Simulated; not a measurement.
## CdS (F-43m): S_i (6-fold void), q = 0

One charge state (0) of a self-interstitial in CdS (F-43m), run in a cell of 54 host atoms with 1 S put in.

Program: an electronic-structure code. Level of theory: plane-wave PAW DFT, r2SCAN; relaxation and single points of a defect supercell. Results are calculated unless marked as measured.

## 1. Set-up

The cell holds 55 atoms: 27 Cd and 28 S. Its edges and angles: a = 12.471 Å, b = 12.471 Å, c = 12.471 Å, α = 60.0°, β = 60.0°, γ = 60.0°. It derives from CdS (space group F-43m). Nearest the centre at fractional (0.792, 0.792, 0.125): S55 at 0.00 Å, S54 at 2.44 Å, S44 at 2.44 Å, S32 at 2.44 Å, Cd37 at 2.44 Å, Cd13 at 2.44 Å, Cd51 at 2.44 Å, S50 at 3.82 Å.

The host's dielectric constants go in as inputs: 6.49 for the electrons alone, 10.34 with the ions, computed on the host (DFPT, PBEsol, on the r2SCAN cell), and a cell off the functional's own equilibrium shifts the ionic part.

The cell's shortest repeat is 12.5 Å.

## 2. Relaxing the atoms, r2SCAN

Random displacements of about 0.05 Å break the site symmetry at the start, so that the relaxation can reach a distorted minimum if there is one. Forces are taken at one point at (¼, ¼, ¼).

q0.relax/input.yaml

```yaml
crystal:
  lattice:
    - [0.0, 8.81802968, 8.81802968]
    - [8.81802968, 0.0, 8.81802968]
    - [8.81802968, 8.81802968, 0.0]
  atoms:
    - { symbol: Cd, position: [0.0, 0.0, 0.0] }
    - { symbol: S, position: [0.25, 0.25, 0.25] }
    - { symbol: Cd, position: [0.0, 0.0, 0.33333333] }
    - { symbol: S, position: [0.25, 0.25, 0.58333333] }
    - { symbol: Cd, position: [0.0, 0.0, 0.66666667] }
    - { symbol: S, position: [0.25, 0.25, 0.91666667] }
    - { symbol: Cd, position: [0.0, 0.33333333, 0.0] }
    - { symbol: S, position: [0.25, 0.58333333, 0.25] }
    - { symbol: Cd, position: [0.0, 0.33333333, 0.33333333] }
    - { symbol: S, position: [0.25, 0.58333333, 0.58333333] }
    - { symbol: Cd, position: [0.0, 0.33333333, 0.66666667] }
    - { symbol: S, position: [0.25, 0.58333333, 0.91666667] }
    - { symbol: Cd, position: [0.0, 0.66666667, 0.0] }
    - { symbol: S, position: [0.25, 0.91666667, 0.25] }
    - { symbol: Cd, position: [0.0, 0.66666667, 0.33333333] }
    - { symbol: S, position: [0.25, 0.91666667, 0.58333333] }
    - { symbol: Cd, position: [0.0, 0.66666667, 0.66666667] }
    - { symbol: S, position: [0.25, 0.91666667, 0.91666667] }
    - { symbol: Cd, position: [0.33333333, 0.0, 0.0] }
    - { symbol: S, position: [0.58333333, 0.25, 0.25] }
    - { symbol: Cd, position: [0.33333333, 0.0, 0.33333333] }
    - { symbol: S, position: [0.58333333, 0.25, 0.58333333] }
    - { symbol: Cd, position: [0.33333333, 0.0, 0.66666667] }
    - { symbol: S, position: [0.58333333, 0.25, 0.91666667] }
    - { symbol: Cd, position: [0.33333333, 0.33333333, 0.0] }
    - { symbol: S, position: [0.58333333, 0.58333333, 0.25] }
    - { symbol: Cd, position: [0.33333333, 0.33333333, 0.33333333] }
    - { symbol: S, position: [0.58333333, 0.58333333, 0.58333333] }
    - { symbol: Cd, position: [0.33333333, 0.33333333, 0.66666667] }
    - { symbol: S, position: [0.58333333, 0.58333333, 0.91666667] }
    - { symbol: Cd, position: [0.33333333, 0.66666667, 0.0] }
    - { symbol: S, position: [0.58333333, 0.91666667, 0.25] }
    - { symbol: Cd, position: [0.33333333, 0.66666667, 0.33333333] }
    - { symbol: S, position: [0.58333333, 0.91666667, 0.58333333] }
    - { symbol: Cd, position: [0.33333333, 0.66666667, 0.66666667] }
    - { symbol: S, position: [0.58333333, 0.91666667, 0.91666667] }
    - { symbol: Cd, position: [0.66666667, 0.0, 0.0] }
    - { symbol: S, position: [0.91666667, 0.25, 0.25] }
    - { symbol: Cd, position: [0.66666667, 0.0, 0.33333333] }
    - { symbol: S, position: [0.91666667, 0.25, 0.58333333] }
    - { symbol: Cd, position: [0.66666667, 0.0, 0.66666667] }
    - { symbol: S, position: [0.91666667, 0.25, 0.91666667] }
    - { symbol: Cd, position: [0.66666667, 0.33333333, 0.0] }
    - { symbol: S, position: [0.91666667, 0.58333333, 0.25] }
    - { symbol: Cd, position: [0.66666667, 0.33333333, 0.33333333] }
    - { symbol: S, position: [0.91666667, 0.58333333, 0.58333333] }
    - { symbol: Cd, position: [0.66666667, 0.33333333, 0.66666667] }
    - { symbol: S, position: [0.91666667, 0.58333333, 0.91666667] }
    - { symbol: Cd, position: [0.66666667, 0.66666667, 0.0] }
    - { symbol: S, position: [0.91666667, 0.91666667, 0.25] }
    - { symbol: Cd, position: [0.66666667, 0.66666667, 0.33333333] }
    - { symbol: S, position: [0.91666667, 0.91666667, 0.58333333] }
    - { symbol: Cd, position: [0.66666667, 0.66666667, 0.66666667] }
    - { symbol: S, position: [0.91666667, 0.91666667, 0.91666667] }
    - { symbol: S, position: [0.791667, 0.791667, 0.125] }
  host:
    repeats: [3, 3, 3]
    atoms:
      - { symbol: Cd, position: [0.0, 0.0, 0.0] }
      - { symbol: S, position: [0.75, 0.75, 0.75] }
basis:
  ecutwfc: 500
  xc_grid: 2
hamiltonian:
  xc: r2scan
  pseudopotentials: { kind: paw, paw: { folder: soft_1 } }
kpoints:
  mp_grid: { grid: [1, 1, 1], shift: [0.25, 0.25, 0.25] }
scf:
  occupations: { method: fixed }
  max_iter: 80
output:
  forces: true
  charged_corrections:
    epsilon: 6.49
    static_epsilon: 10.34
    defect_position: [0.791667, 0.791667, 0.125]
relax:
  f_tol: 0.02
  max_steps: 80
  random_displacement: { amplitude: 0.05, seed: 1038 }
checkpoint:
  write: "../q0.relax.run"
  compress: false
  write_wavefunctions: true
  write_every: 100000
```

Run with:

```sh
$ dft run input.yaml --threads 32 --pin off --max-ram 56524MiB --backend cuda --events-out ev --progress --plain --runs-dir out --max-vram 78GiB
```

The program printed:

```text
Engine: dft, aarch64-unknown-linux-gnu
[...]
Pseudopotential: Cd, paw, valence charge 20, recommended cutoff 500 eV (meta_gga), soft_1/Cd.paw
Pseudopotential: S, paw, valence charge 6, recommended cutoff 500 eV (meta_gga), soft_1/S.paw
Functional definition: r2SCAN
[...]
Crystal: 55 atoms, lattice volume = 1371.338 Å³
Basis set: ecut = 500 eV, 34717 PW (Γ), exchange–correlation on 192×192×192 points (8 copies of the dense FFT grid, shifted against one another)
Bands: 425, of which v1, the nominal top of the filled ones, is band 354 counted from 1 (353 counted from 0)
[...]
k-points: 1
[...]
Functional: x = r2scan, c = r2scan; τ floored in thin density (d = 2e-4 eV/Å³)
[...]
SCF iter  53: F=-248641.737997 eV  HF=-248641.737999 eV  |F-HF|=1.58e-6  |Δ(HF+E_count)|=   3.71e-7  Δρ=1.52e-5  dr2=3.15e-6  dr2_τ=3.94e-8  ethr=1.41e-9  ⟨swp⟩=3.0  Hψ=1001  notcnv=0
SCF 1 converged in 53 iterations: F = -248641.737997 eV  dr2 = 3.15e-6
[...]
relax step   1: F+E_penalty+E_count = -248641.73799722 eV  Δ(F+E_penalty+E_count) = +0.000e0 eV  max|allowed force component| = 2.861e0 eV/Å  Δτ_max = 0.0000 Å  (53 SCF iters, dr2 threshold 1.00e-5 eV [...]
[...]
SCF 2 converged in 6 iterations: F = -248643.605817 eV  dr2 = 7.00e-5
[...]
relax step   4: F+E_penalty+E_count = -248644.78285882 eV  Δ(F+E_penalty+E_count) = -4.991e-1 eV  max|allowed force component| = 1.241e0 eV/Å  Δτ_max = 0.1991 Å  (5 SCF iters, dr2 threshold 1.00e-4 eV [...]
[...]
SCF 9 converged in 6 iterations: F = -248645.674171 eV  dr2 = 1.21e-5
[...]
SCF 15 converged in 2 iterations: F = -248645.694980 eV  dr2 = 4.59e-9
[...]
--- Relaxed structure (14 steps of the walk, 12 accepted, 0 SCFs on fresh bases) ---
[...]
```

Wall time 14 s (1 × NVIDIA GB200 with 32 threads of Arm Neoverse V2, shared host); peak memory 2.3 GiB; 42 s of CPU time.

Relaxation path:

```
step  energy less that of the first step (eV)  largest force component (eV/Å)
   1                                   0.0000                          2.8608
   2                                  -1.8678                          2.3222
   3                                  -2.5458                          1.6690
   4                                  -3.0449                          1.2414
   5                                  -3.4694                          0.6455
   6                                  -3.7485                          0.3991
   7                                  -3.8652                          0.2482
   8                                  -3.9149                          0.1913
   9                                  -3.9362                          0.1672
  10                                  -3.9478                          0.0822
  11                                  -3.9245                          0.1756
  12                                  -3.9563                          0.0255
  13                                  -3.9543                          0.0412
  14                                  -3.9570                          0.0069
```

Relaxation steps 11, 13 were tried and not accepted.

The atoms that moved most (Å, from the sites as typed, ahead of the random displacement, the mean shift of all atoms taken out):

```csv
atom,dx,dy,dz,length
S55,-0.322,1.298,-0.107,1.342
S44,0.407,0.818,-0.595,1.091
Cd13,-0.260,-0.177,0.165,0.355
Cd51,0.148,-0.302,-0.026,0.338
Cd9,-0.261,0.083,-0.135,0.306
Cd15,0.154,0.210,0.047,0.265
S32,0.153,-0.180,0.061,0.244
S46,0.159,0.108,-0.027,0.194
```

The largest force component ends at 0.0069 eV/Å, within the tolerance of 0.02 eV/Å. The energy fell by 3.96 eV, counted from the randomly displaced start.

Neighbours of S55 at the end:

| atom | distance (Å) |
| --- | --- |
| S44 | 2.114 |
| Cd13 | 2.480 |
| Cd51 | 2.591 |
| Cd15 | 2.991 |
| S54 | 3.187 |
| S32 | 3.521 |
| S50 | 3.549 |
| Cd37 | 3.833 |
| Cd1 | 3.874 |

Among the atoms that came to bonding distance: S44–S55 2.11 Å (from 2.44).

## 3. Levels and charges at this geometry

The relaxed structure is kept and the sampling changed to a 2×2×2 shifted mesh. This run also reports how far each state near the gap is spread.

The sampling is now a 2×2×2 shifted mesh.

q0.point/input.yaml

```yaml
crystal:
  checkpoint: "../q0.relax.run"
  host: checkpoint
basis:
  ecutwfc: 500
  xc_grid: 2
hamiltonian:
  xc: r2scan
  pseudopotentials: { kind: paw, paw: { folder: soft_1 } }
kpoints:
  mp_grid: { grid: [2, 2, 2], shift: [0.5, 0.5, 0.5] }
scf:
  occupations: { method: fermi_dirac, width: 0.01 }
  max_iter: 80
output:
  forces: true
  eigenvalues: true
  charged_corrections:
    epsilon: 6.49
    static_epsilon: 10.34
    defect_position: [0.791667, 0.791667, 0.125]
  eigenstates: { localisation: true }
  populations: true
  band_densities: [{ bands: [v1, v1] }, { bands: [c1, c1] }]
  write_density: true
  write_potential: true
  volumetric_format: npy
checkpoint:
  read: "../q0.relax.run"
  write: "../q0.point.run"
  compress: false
  write_wavefunctions: false
  write_every: 100000
```

The program printed:

```text
crystal.checkpoint: the structure is that of <dir>, a `relax` run, at its step 14: its result, under r2scan at a charge of 0 e; 55 atoms read, 0 with a starting moment; crystal.structure_sha256 for th [...]
[...]
Crystal: 55 atoms, lattice volume = 1371.338 Å³
Basis set: ecut = 500 eV, 34717 PW (Γ), exchange–correlation on 192×192×192 points (8 copies of the dense FFT grid, shifted against one another)
Bands: 425, of which v1, the nominal top of the filled ones, is band 354 counted from 1 (353 counted from 0)
[...]
SCF iter   2: F=—  HF=-248647.131463 eV  |F-HF|=—  |Δ(HF+E_count)|=   1.11e-2  Δρ=7.68e-4  dr2=9.79e-3  dr2_τ=1.89e-4  ethr=5.92e-6  ⟨swp⟩=2.8  Hψ=2182  notcnv=0  defer=190
[...]
SCF iter   6: F=—  HF=-248647.146333 eV  |F-HF|=—  |Δ(HF+E_count)|=   1.60e-6  Δρ=4.92e-6  dr2=3.55e-7  dr2_τ=2.58e-8  ethr=4.76e-10  ⟨swp⟩=2.5  Hψ=2661  notcnv=0  defer=190
SCF iter   7: F=-248647.146333 eV  HF=-248647.146333 eV  |F-HF|=3.05e-8  |Δ(HF+E_count)|=   5.56e-8  Δρ=1.98e-6  dr2=5.76e-8  dr2_τ=3.48e-9  ethr=1.41e-11  ⟨swp⟩=22.5  Hψ=21736  notcnv=0
SCF 1 converged in 7 iterations: F = -248647.146333 eV  dr2 = 5.76e-8
[...]
SCF converged after 7 iterations
[...]
--- Löwdin populations: 55 sites ---
[...]
spilling = 0.007197 (of n_electrons = 708.000000)
--- Band densities, each state counted as filled ---
[...]
```

Run time: 5.6 s. Hardware: 1 × NVIDIA GB200 with 32 threads; peak memory 2.7 GiB.

Under r2SCAN at a 2×2×2 shifted mesh the largest force component on this structure is 0.12 eV/Å, so it isn't at rest in these settings.

From eigenstates.tsv, first k-point; energies on the run's zero. The participation number counts the atoms that a state is spread over, of 55; bands count from 0.

| spin | band | energy (eV) | occupation | participation | largest share on | share |
| --- | --- | --- | --- | --- | --- | --- |
| both | 348 | 6.021 | 2.00 | 35.1 | S24 | 0.06 |
| both | 349 | 6.056 | 2.00 | 37.9 | S16 | 0.04 |
| both | 350 | 6.346 | 2.00 | 35.5 | S34 | 0.05 |
| both | 351 | 6.385 | 2.00 | 37.8 | S16 | 0.04 |
| both | 352 | 6.705 | 2.00 | 5.8 | S44 | 0.31 |
| both | 353 | 6.915 | 2.00 | 4.3 | S55 | 0.36 |
| both | 354 | 8.474 | 0.00 | 52.8 | Cd29 | 0.02 |
| both | 355 | 9.646 | 0.00 | 50.0 | Cd15 | 0.03 |
| both | 356 | 9.952 | 0.00 | 45.0 | Cd25 | 0.05 |
| both | 357 | 9.992 | 0.00 | 40.3 | Cd37 | 0.05 |
| both | 358 | 10.030 | 0.00 | 44.6 | Cd41 | 0.05 |

Under r2SCAN at the first k-point of a 2×2×2 shifted mesh, the highest filled state is spread over 4 of 55 atoms, and the lowest empty one, 1.56 eV above it, is spread over 53 of 55 atoms.

## 4. What came out

| Item | Value |
| --- | --- |
| charge | 0 |
| total moment | none, the run has no spin polarisation |
| energy gained in the first finished relaxation of this state as set up | 3.96 eV, from the start as set up |
| largest displacement from the places given at the start | 1.34 Å |
| neighbours of S55 | S 2.11, Cd 2.48, Cd 2.59, Cd 2.99, S 3.19, S 3.52, S 3.55 Å |
| highest filled state at the first k-point | spread over 4 of 55 atoms |
| lowest empty state at the first k-point | 1.56 eV above it, spread over 53 of 55 atoms |

In words: At charge 0 the cell relaxes by 3.96 eV from its start (a figure that depends in part on that start) in its first finished relaxation; after the last one (r2SCAN) atoms stand up to 1.34 Å from the places given at the start; at the first k-point the highest filled state is spread over 4 of 55 atoms and the lowest empty one lies 1.56 eV above it. place-levels (r2SCAN) holds charge 0 at 0 μB, and puts (+1/0) at 0.30 eV and (0/−1) at 2.77 eV (no change of the lowest state) above the valence top, with a gap of 1.54 eV. The energy fell by 3.957 eV from the randomly displaced start; against the sites as typed, S55 ends farthest off, by 1.34 Å, once the mean shift is taken out. S55 ends 1.33 Å from where it was put, so the defect's name tells the start alone. Limits: r2SCAN makes the gap too small and tends to spread out bound carriers; spin–orbit coupling, which can matter with heavy atoms, is left out; force components of up to 0.12 eV/Å remain in a run at the final settings.

[Logs are printed without paths, hosts, clocks, repeated set-up lines and the standing remarks that a program may print on its own settings, such as how far it seeks lower states.]

[Hosts, paths, dates, database ids (printed as entryN), source tags and the programs' standing remarks are cut or masked in the printed files.]

[A defect's name tells the site on which it was built; relaxed atoms can leave that site.]

[For some hosts the program warned that the k-mesh of the response run may be too coarse for force constants and the static dielectric constant; such warnings are not shown here.]
